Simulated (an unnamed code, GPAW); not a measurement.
# Polarisability and absorbance of two-dimensional TiBr (model structure)

A sheet has no bulk dielectric constant, so the results for TiBr (model structure) are given per area. The cell was made here by substitution or stacking, whether or not such a phase is known. The cell is first relaxed with the unnamed code.

Main program and level: GPAW 26.7.0; DFT, PBE, plane-wave PAW (GPAW data sets), scalar-relativistic, RPA, optical limit.

### Step 1. The structure

The cell holds 4 atoms: 2 Br and 2 Ti. Its edges and angles: a = 3.296 Å, b = 3.296 Å, c = 35.902 Å, α = 90.0°, β = 90.0°, γ = 120.0°. All Zr replaced by Ti in a single layer of ZrBr. Vacuum lies along c. The height across the vacuum is the one that the program set for its solve, not the one typed.

### Step 2. Relaxation

The structure was built or cut out here, so it is relaxed before any spectrum is computed.

This step: DFT, PBE, plane-wave PAW, default files, scalar-relativistic, relaxation (unnamed code).

input.yaml reads:

```yaml
crystal:
  lattice:
    - [3.2963050273, 2.9e-09, 0.0]
    - [-1.6481525162, 2.8546838909, 0.0]
    - [0.0, 0.0, 22.34130055]
  atoms:
    - { symbol: Br, position: [0.0, 0.0, 0.3645758] }
    - { symbol: Br, position: [0.3333333333, 0.6666666667, 0.6354242] }
    - { symbol: Ti, position: [0.0, 0.0, 0.55268295] }
    - { symbol: Ti, position: [0.3333333333, 0.6666666667, 0.44731705] }
  periodic: [true, true, false]
kpoints:
  mp_grid: { grid: [8, 8, 1] }
scf:
  occupations: { method: fermi_dirac, width: 0.05 }
hamiltonian:
  xc: pbe
output:
  forces: true
  stress: true
relax:
  f_tol: 0.02
  max_steps: 50
  cell: {}
```

The run is started by

```
$ dft run input.yaml --threads 1 --pin off --max-ram 4096MiB --backend cpu --events-out ev --progress --plain --runs-dir out
```

Numbers of over 12 decimals in the logs are rounded to 6 here.

The log of the run:

```text
Warning: crystal.periodic: the lattice vector that does not repeat stood 0.000° off the slab's normal, 22.341 Å along it as the deck builds it. The run solves the slab on a vector along the normal, 35.902 Å long, with every atom where it was (on the deck's vector they left 16.29 Å outside them, and the widest stretch free of ions among them is 2.35 Å). A fractional position that the run reports is one of the run's ce [...]
crystal.periodic: the lattice vector that does not repeat stood 0.000° off the slab's normal, 22.341 Å along it as the deck builds it. The run solves the slab on a vector along the normal, 35.902 Å long, with every atom where it was (on the deck's vector they left 16.29 Å outside them, and the widest stretch free of ions among them is 2.35 Å). A fractional position that the run reports is one of the run's cell, which [...]
Engine: dft, aarch64-unknown-linux-gnu
Pseudopotentials: kind: paw
Pseudopotential: Br, paw, valence charge 7, recommended cutoff 420 eV (normal), Br.paw
Pseudopotential: Ti, paw, valence charge 12, recommended cutoff 420 eV (normal), Ti.paw
Functional definition: PBE
  parameter kappa = 0.804
  parameter beta = 0.066725
  exchange = pbe_x(kappa = kappa, mu = beta*pi^2/3)
  correlation = pbe_c(beta = beta)
Crystal: 4 atoms, lattice volume = 337.837 Å³
Basis set: ecut = 420 eV, 6707 PW (Γ), exchange–correlation on 48×48×480 points (8 copies of the dense FFT grid, shifted against one another)
Bands: 23, of which v1, the nominal top of the filled ones, is band 19 counted from 1 (18 counted from 0)
Symmetry: 12 space group operations
Space group: P-3m1 (ITA 164), of the structure as read, at distance tolerance 7.0e-5 Å
k-points: 10 of 64
Non-local potential: Br, projectors of the file, l = 0: 2, l = 1: 2, l = 2: 2
Non-local potential: Ti, projectors of the file, l = 0: 3, l = 1: 2, l = 2: 3, l = 3: 1
PAW form: soft (Blöchl's): semilocal exchange-correlation on the pseudo side does not see the compensation charge
PAW one-centre angular grid: Br, 110 points (default); XC on 64 Gauss nodes
PAW one-centre angular grid: Ti, 590 points (default); XC on 64 Gauss nodes
Initial density: superposition of atomic densities (neutral atoms: chi_scale 0, normalization atom), corrected by the library's trained network
Initial wavefunctions: pseudopotential atomic-orbital guess
Functional: x = pbe(κ = 0.804, μ = 0.219515), c = pbe(β = 0.066725)
SCF iter   1: F=—  HF=-10568.556631 eV  |F-HF|=—  |Δ(HF+E_count)|=         —  Δρ=2.34e-3  dr2=3.69e-2  ethr=1.77e-3  ⟨swp⟩=9.7  Hψ=1388  notcnv=0
preconditioner: auto → LDOS  [metal: Δε(μ)=0.046 eV  Ē_g=6.810 eV  σ=0.050 eV  W_gap=0.22  n_scr=20 (ndim 8)  ℏωp=9.5 eV  f_vac=0.724  D(μ)=3.21/eV (n_scr^D=14)  β→1.0]
SCF iter   2: F=—  HF=-10568.572466 eV  |F-HF|=—  |Δ(HF+E_count)|=   1.58e-2  Δρ=2.42e-3  dr2=1.18e-1  ethr=9.72e-5  ⟨swp⟩=3.4  Hψ=639  notcnv=0
SCF iter   3: F=—  HF=-10568.554575 eV  |F-HF|=—  |Δ(HF+E_count)|=   1.79e-2  Δρ=3.98e-4  dr2=2.35e-3  ethr=9.72e-5  ⟨swp⟩=2.1  Hψ=359  notcnv=0
SCF iter   4: F=—  HF=-10568.554411 eV  |F-HF|=—  |Δ(HF+E_count)|=   1.64e-4  Δρ=1.34e-4  dr2=5.04e-5  ethr=6.19e-6  ⟨swp⟩=3.3  Hψ=449  notcnv=0
SCF iter   5: F=—  HF=-10568.554344 eV  |F-HF|=—  |Δ(HF+E_count)|=   6.73e-5  Δρ=3.78e-5  dr2=4.81e-6  ethr=1.33e-7  ⟨swp⟩=3.2  Hψ=495  notcnv=0
SCF iter   6: F=—  HF=-10568.554345 eV  |F-HF|=—  |Δ(HF+E_count)|=   6.61e-7  Δρ=1.04e-5  dr2=3.46e-7  ethr=1.26e-8  ⟨swp⟩=3.1  Hψ=512  notcnv=0
SCF iter   7: F=-10568.554345 eV  HF=-10568.554345 eV  |F-HF|=7.10e-8  |Δ(HF+E_count)|=   3.86e-7  Δρ=2.83e-6  dr2=2.33e-8  ethr=2.63e-10  ⟨swp⟩=7.4  Hψ=1166  notcnv=0
SCF 1 converged in 7 iterations: F = -10568.554345 eV  dr2 = 2.33e-8
  greatest PAW one-centre occupation: 0.999 electrons in one spin orbital (limit 2), on the Ti atom at site 3 (counted from 0), in its partial waves of l = 0
relax step   1: F+E_penalty+E_count = -10568.55434500 eV  Δ(F+E_penalty+E_count) = +0.000e0 eV  max|allowed force component| = 4.308e-1 eV/Å  Δτ_max = 0.0000 Å  P = -0.599 N/m  Ω = 337.837 Å³  fix = [c, alpha, beta]  reactions: c -0.000 N/m  (7 SCF iters, dr2 threshold 1.00e-7 eV, accepted)
Crystal: 4 atoms, lattice volume = 337.531 Å³
Initial density: handed on by an earlier stage of this run
Initial wavefunctions: those handed on with the density
iter 1 solved again at ethr=8.76e-4 eV; its pass at ethr=3.10e-3 eV (dr2=3.33e-1 eV) is discarded
SCF iter   1: F=—  HF=-10568.570005 eV  |F-HF|=—  |Δ(HF+E_count)|=         —  Δρ=7.49e-3  dr2=3.41e-1  ethr=8.76e-4  ⟨swp⟩=1.6  Hψ=1964  notcnv=0
preconditioner: auto → LDOS  [metal: Δε(μ)=0.042 eV  Ē_g=6.606 eV  σ=0.050 eV  W_gap=0.20  n_scr=20 (ndim 8)  ℏωp=9.5 eV  f_vac=0.737  D(μ)=2.84/eV (n_scr^D=14)  β→1.0]
SCF iter   2: F=—  HF=-10568.580673 eV  |F-HF|=—  |Δ(HF+E_count)|=   1.07e-2  Δρ=4.82e-3  dr2=3.47e-1  ethr=8.76e-4  ⟨swp⟩=4.0  Hψ=477  notcnv=0
SCF iter   3: F=—  HF=-10568.534756 eV  |F-HF|=—  |Δ(HF+E_count)|=   4.59e-2  Δρ=1.47e-3  dr2=3.48e-2  ethr=8.76e-4  ⟨swp⟩=2.6  Hψ=446  notcnv=0
SCF iter   4: F=—  HF=-10568.530229 eV  |F-HF|=—  |Δ(HF+E_count)|=   4.53e-3  Δρ=3.90e-4  dr2=5.56e-4  ethr=9.16e-5  ⟨swp⟩=2.8  Hψ=390  notcnv=0
SCF iter   5: F=—  HF=-10568.530411 eV  |F-HF|=—  |Δ(HF+E_count)|=   1.82e-4  Δρ=1.07e-4  dr2=4.14e-5  ethr=1.46e-6  ⟨swp⟩=3.4  Hψ=493  notcnv=0
SCF iter   6: F=—  HF=-10568.530402 eV  |F-HF|=—  |Δ(HF+E_count)|=   8.67e-6  Δρ=2.57e-5  dr2=2.96e-6  ethr=1.09e-7  ⟨swp⟩=2.9  Hψ=443  notcnv=0
SCF iter   7: F=-10568.530404 eV  HF=-10568.530404 eV  |F-HF|=1.43e-7  |Δ(HF+E_count)|=   1.94e-6  Δρ=7.18e-6  dr2=1.65e-7  ethr=1.05e-9  ⟨swp⟩=8.0  Hψ=1195  notcnv=0
SCF 2 converged in 7 iterations: F = -10568.530404 eV  dr2 = 1.65e-7
relax step   2: F+E_penalty+E_count = -10568.53040431 eV  Δ(F+E_penalty+E_count) = +2.394e-2 eV  max|allowed force component| = 1.484e0 eV/Å  Δτ_max = 0.1951 Å  P = +0.971 N/m  Ω = 337.531 Å³  energy of the carried Pulay correction = +6.947e-6 eV  fix = [c, alpha, beta]  (7 SCF iters, dr2 threshold 4.00e-7 eV, rejected (line search))
Crystal: 4 atoms, lattice volume = 340.053 Å³
Basis set: ecut = 420 eV, 6731 PW (Γ), exchange–correlation on 48×48×480 points (8 copies of the dense FFT grid, shifted against one another)
iter 1 solved again at ethr=2.50e-4 eV; its pass at ethr=3.10e-3 eV (dr2=9.50e-2 eV) is discarded
SCF iter   1: F=—  HF=-10568.653891 eV  |F-HF|=—  |Δ(HF+E_count)|=         —  Δρ=4.50e-3  dr2=9.11e-2  ethr=2.50e-4  ⟨swp⟩=2.6  Hψ=1908  notcnv=0
preconditioner: auto → LDOS  [metal: Δε(μ)=0.046 eV  Ē_g=7.005 eV  σ=0.050 eV  W_gap=0.22  n_scr=20 (ndim 8)  ℏωp=9.4 eV  f_vac=0.729  D(μ)=3.17/eV (n_scr^D=14)  β→1.0]
SCF iter   2: F=—  HF=-10568.645901 eV  |F-HF|=—  |Δ(HF+E_count)|=   7.99e-3  Δρ=1.81e-3  dr2=3.03e-2  ethr=2.40e-4  ⟨swp⟩=3.9  Hψ=449  notcnv=0
SCF iter   3: F=—  HF=-10568.644853 eV  |F-HF|=—  |Δ(HF+E_count)|=   1.05e-3  Δρ=8.72e-4  dr2=1.39e-2  ethr=7.98e-5  ⟨swp⟩=2.1  Hψ=446  notcnv=0
SCF iter   4: F=—  HF=-10568.643101 eV  |F-HF|=—  |Δ(HF+E_count)|=   1.75e-3  Δρ=3.65e-4  dr2=1.45e-3  ethr=3.65e-5  ⟨swp⟩=2.3  Hψ=311  notcnv=0
SCF iter   5: F=—  HF=-10568.643050 eV  |F-HF|=—  |Δ(HF+E_count)|=   5.20e-5  Δρ=7.82e-5  dr2=3.23e-5  ethr=3.83e-6  ⟨swp⟩=2.7  Hψ=401  notcnv=0
SCF iter   6: F=—  HF=-10568.643104 eV  |F-HF|=—  |Δ(HF+E_count)|=   5.40e-5  Δρ=2.54e-5  dr2=4.86e-6  ethr=8.50e-8  ⟨swp⟩=3.4  Hψ=504  notcnv=0
SCF iter   7: F=—  HF=-10568.643113 eV  |F-HF|=—  |Δ(HF+E_count)|=   9.21e-6  Δρ=5.72e-6  dr2=1.24e-7  ethr=1.28e-8  ⟨swp⟩=2.7  Hψ=340  notcnv=0
SCF iter   8: F=—  HF=-10568.643060 eV  |F-HF|=—  |Δ(HF+E_count)|=   5.27e-5  Δρ=1.86e-6  dr2=1.21e-8  ethr=3.26e-10  ⟨swp⟩=3.6  Hψ=555  notcnv=0
SCF iter   9: F=—  HF=-10568.643060 eV  |F-HF|=—  |Δ(HF+E_count)|=   1.32e-8  Δρ=2.79e-7  dr2=2.70e-10  ethr=3.20e-11  ⟨swp⟩=3.8  Hψ=541  notcnv=0
SCF iter  10: F=—  HF=-10568.643060 eV  |F-HF|=—  |Δ(HF+E_count)|=   2.02e-9  Δρ=1.80e-7  dr2=6.44e-11  ethr=1.00e-12  ⟨swp⟩=3.6  Hψ=584  notcnv=0
SCF iter  11: F=-10568.643060 eV  HF=-10568.643060 eV  |F-HF|=1.46e-11  |Δ(HF+E_count)|=  2.31e-10  Δρ=2.60e-8  dr2=2.68e-12  ethr=1.00e-12  ⟨swp⟩=9.6  Hψ=1522  notcnv=0
SCF 3 converged in 11 iterations: F = -10568.643060 eV  dr2 = 2.68e-12
relax step   3: F+E_penalty+E_count = -10568.64306003 eV  Δ(F+E_penalty+E_count) = -8.872e-2 eV  max|allowed force component| = 1.935e-1 eV/Å  Δτ_max = 0.0960 Å  P = -0.368 N/m  Ω = 340.053 Å³  energy of the carried Pulay correction = -5.018e-5 eV  fix = [c, alpha, beta]  reactions: c -0.000 N/m  (11 SCF iters, accepted)
[...]
relax step   4: F+E_penalty+E_count = -10568.65178431 eV  Δ(F+E_penalty+E_count) = -8.724e-3 eV  max|allowed force component| = 6.330e-2 eV/Å  Δτ_max = 0.0429 Å  P = +0.131 N/m  Ω = 339.432 Å³  energy of the carried Pulay correction = -3.616e-5 eV  fix = [c, alpha, beta]  reactions: c +0.000 N/m  (6 SCF iters, dr2 threshold 4.00e-7 eV, accepted)
[...]
relax step   5: F+E_penalty+E_count = -10568.65235841 eV  Δ(F+E_penalty+E_count) = -5.741e-4 eV  max|allowed force component| = 2.214e-3 eV/Å  Δτ_max = 0.0081 Å  P = +0.031 N/m  Ω = 339.581 Å³  energy of the carried Pulay correction = -3.952e-5 eV  fix = [c, alpha, beta]  reactions: c +0.000 N/m  (5 SCF iters, dr2 threshold 2.50e-7 eV, accepted)
Initial wavefunctions: pseudopotential atomic-orbital guess (no wavefunctions were taken with the density)
iter 1 solved again at ethr=4.31e-7 eV; its pass at ethr=3.10e-3 eV (dr2=1.64e-4 eV) is discarded
SCF iter   1: F=—  HF=-10568.651935 eV  |F-HF|=—  |Δ(HF+E_count)|=         —  Δρ=4.00e-5  dr2=2.04e-7  ethr=4.31e-7  ⟨swp⟩=6.3  Hψ=2522  notcnv=0
eigensolver tolerance schedule: the retry pair's looser diagonalisation over-reported the residual by 801.13 of it (diagonalisation noise at 0.13 of the residual, at the tolerance the schedule requests for it); recorded, not acted on — ethr = c·dr2/N_el stays at c = 1.0e-1
preconditioner: auto → LDOS  [metal: Δε(μ)=0.050 eV  Ē_g=6.901 eV  σ=0.050 eV  W_gap=0.24  n_scr=20 (ndim 8)  ℏωp=9.5 eV  f_vac=0.732  D(μ)=2.91/eV (n_scr^D=14)  β→1.0]
SCF iter   2: F=—  HF=-10568.652407 eV  |F-HF|=—  |Δ(HF+E_count)|=   4.72e-4  Δρ=3.76e-6  dr2=1.85e-7  ethr=5.38e-10  ⟨swp⟩=4.8  Hψ=733  notcnv=0
SCF iter   3: F=—  HF=-10568.652400 eV  |F-HF|=—  |Δ(HF+E_count)|=   6.66e-6  Δρ=2.94e-6  dr2=1.01e-7  ethr=4.87e-10  ⟨swp⟩=2.5  Hψ=370  notcnv=0
SCF iter   4: F=—  HF=-10568.652404 eV  |F-HF|=—  |Δ(HF+E_count)|=   4.00e-6  Δρ=1.37e-6  dr2=1.40e-8  ethr=2.67e-10  ⟨swp⟩=2.1  Hψ=320  notcnv=0
SCF iter   5: F=—  HF=-10568.652407 eV  |F-HF|=—  |Δ(HF+E_count)|=   2.56e-6  Δρ=3.51e-7  dr2=1.75e-9  ethr=3.68e-11  ⟨swp⟩=2.6  Hψ=358  notcnv=0
SCF iter   6: F=-10568.652407 eV  HF=-10568.652407 eV  |F-HF|=4.55e-10  |Δ(HF+E_count)|=   6.83e-8  Δρ=6.17e-8  dr2=1.32e-11  ethr=1.00e-12  ⟨swp⟩=9.6  Hψ=1970  notcnv=0
SCF 6 converged in 6 iterations: F = -10568.652407 eV  dr2 = 1.32e-11
relax step   6: F+E_penalty+E_count = -10568.65240669 eV  Δ(F+E_penalty+E_count) = -4.827e-5 eV  max|allowed force component| = 2.300e-3 eV/Å  Δτ_max = 0.0000 Å  P = +0.030 N/m  Ω = 339.581 Å³  fix = [c, alpha, beta]  reactions: c +0.000 N/m  stress off target by 3.03e-2 N/m on what of the cell is left free  SCF on the basis re-selected at this cell (its energy is not comparable with the rows above)  (6 SCF iters)
basis re-selected at this cell: Δ(F+E_penalty+E_count) = -4.827e-5 eV, ΔP = -0.001 N/m vs the last step (what re-selecting the basis moved, of the pressure what is left beyond the Pulay correction that the steps carried, after the strain that the cell walked since its last selection, with what the two solves' SCF thresholds leave and, on support functions, any second-order correction that the steps lacked; it is no m [...]
SCF converged after 6 iterations
Free energy (F): -10568.652407 eV
Harris-Foulkes:  -10568.652407 eV  (|F-HF|=4.55e-10)
Internal energy: -10568.629118 eV  (E = F + TS)
E sigma→0 (E₀):  -10568.640762 eV
Entropy (-TS):   -0.023288 eV (-5.822 meV/atom)
Fermi energy:    -4.089496 eV
--- Per-component energies (eV) ---
  E_band       = -915.797972
  E_kinetic    = 810.298919
  E_local      = -94108.290071  (includes V_loc(G=0)·N_el)
  E_nonlocal   = 158.168731
  E_hartree    = 46519.585171
  E_xc         = -723.564759
  E_vxc        = -450.662474  (∫ρ·V_xc dr)
  E_paw        = -6588.435292  (= ΣΔE_a)
  E_vpaw       = -364.484222  (= ΣTr[D̂ρ^β])
  E_aug_tail   = 0.000253  (compensation charges beyond the density's cutoff)
  E_ewald      = 43363.607930
  E_smearing   = -0.023288  (= −TS)
  E_closure    = 0.000000  (closes the sum)
  Σ components = -10568.652407   (vs F -10568.652407, Δ=0.00e0)
--- Forces (eV/Å), atoms counted from 1 ---
  atom   1  Br    -0.00000000     0.00000000     0.00230042
  atom   2  Br     0.00000000    -0.00000000    -0.00230042
  atom   3  Ti     0.00000000    -0.00000000     0.00021511
  atom   4  Ti    -0.00000000     0.00000000    -0.00021511
  max |Σ_I F_I| component: 1.39e-17 eV/Å
--- 2D stress c σ (N/m, compression-positive) ---
        0.030252      -0.000000       0.000000
       -0.000000       0.030252       0.000000
        0.000000       0.000000       0.000000
  P = ½ c Tr σ = 0.0303 N/m
--- Relaxed structure (5 steps of the walk, 4 accepted, 1 SCFs on fresh bases) ---
  F+E_penalty+E_count = -10568.65240669 eV   max|allowed force component| = 2.300e-3 eV/Å   (the final SCF, on the basis selected at the relaxed cell)
  cell:  # Å, volume = 339.5805 Å³
    - [3.304802, 2.9297761116219656e-9, 0]
    - [-1.652401, 2.862043, 0]
    - [0, 0, 35.902211]
  atoms:
    - { symbol: Br, position: [-4.05535672630655e-17, -5.242513506175085e-18, 0.230514] }
    - { symbol: Br, position: [0.333333, 0.666667, 0.391768] }
    - { symbol: Ti, position: [-4.6135068726772e-17, -8.033264240170933e-18, 0.341573] }
    - { symbol: Ti, position: [0.333333, 0.666667, 0.280709] }
```

Run time: 34 s. Hardware: 1 thread of Arm Neoverse V1, shared host; peak memory 0.5 GiB.

With the open boundary the program solves in a cell lengthened to 35.9 Å along the normal; volumes below are of that cell.

Relaxation path:

```csv
step,energy less that of the first step (eV),largest force component (eV/Å),volume (Å³)
1,0.0000,0.4308,337.84
2,0.0239,1.4837,337.53
3,-0.0887,0.1935,340.05
4,-0.0974,0.0633,339.43
5,-0.0980,0.0022,339.58
6*,-0.0981,0.0023,339.58
```

Relaxation steps marked * repeat the geometry before them on a plane-wave basis chosen anew for their cell, so energy and pressure can jump there. Relaxation step 2 was tried and not accepted.

The run keeps the 12 symmetry operations that it works with, so distortions that break them were not tested.

```csv
cell as run,before,after,change
a (Å),3.296,3.305,+0.3 %
b (Å),3.296,3.305,+0.3 %
```

The atoms that moved most (Å, along periodic axes as changes of fractional coordinates times the final cell, across vacuum about the mean position):

```csv
atom,dx,dy,dz,length
Br1,0.000,0.000,0.131,0.131
Br2,0.000,0.000,-0.131,0.131
Ti4,0.000,0.000,0.084,0.084
Ti3,0.000,0.000,-0.084,0.084
```

Final coordinates:

```xyz
4
Lattice="3.3048 0.0000 0.0000 -1.6524 2.8620 0.0000 0.0000 0.0000 35.9022" Properties=species:S:1:pos:R:3
Br    0.0000    0.0000    8.2760
Br    0.0000    1.9080   14.0653
Ti    0.0000    0.0000   12.2632
Ti    0.0000    1.9080   10.0781
```

The relaxation ends with a largest force component of 0.0023 eV/Å.

(Part 1 of 2 ends here.)

[Machine, clock and banner lines and Python warnings are left out of the logs.]

[Logs are printed without paths, hosts, clocks, repeated set-up lines and the standing remarks that a program may print on its own settings, such as how far it seeks lower states.]

[Hosts, paths, dates, database ids (printed as entryN), source tags and the programs' standing remarks are cut or masked in the printed files.]
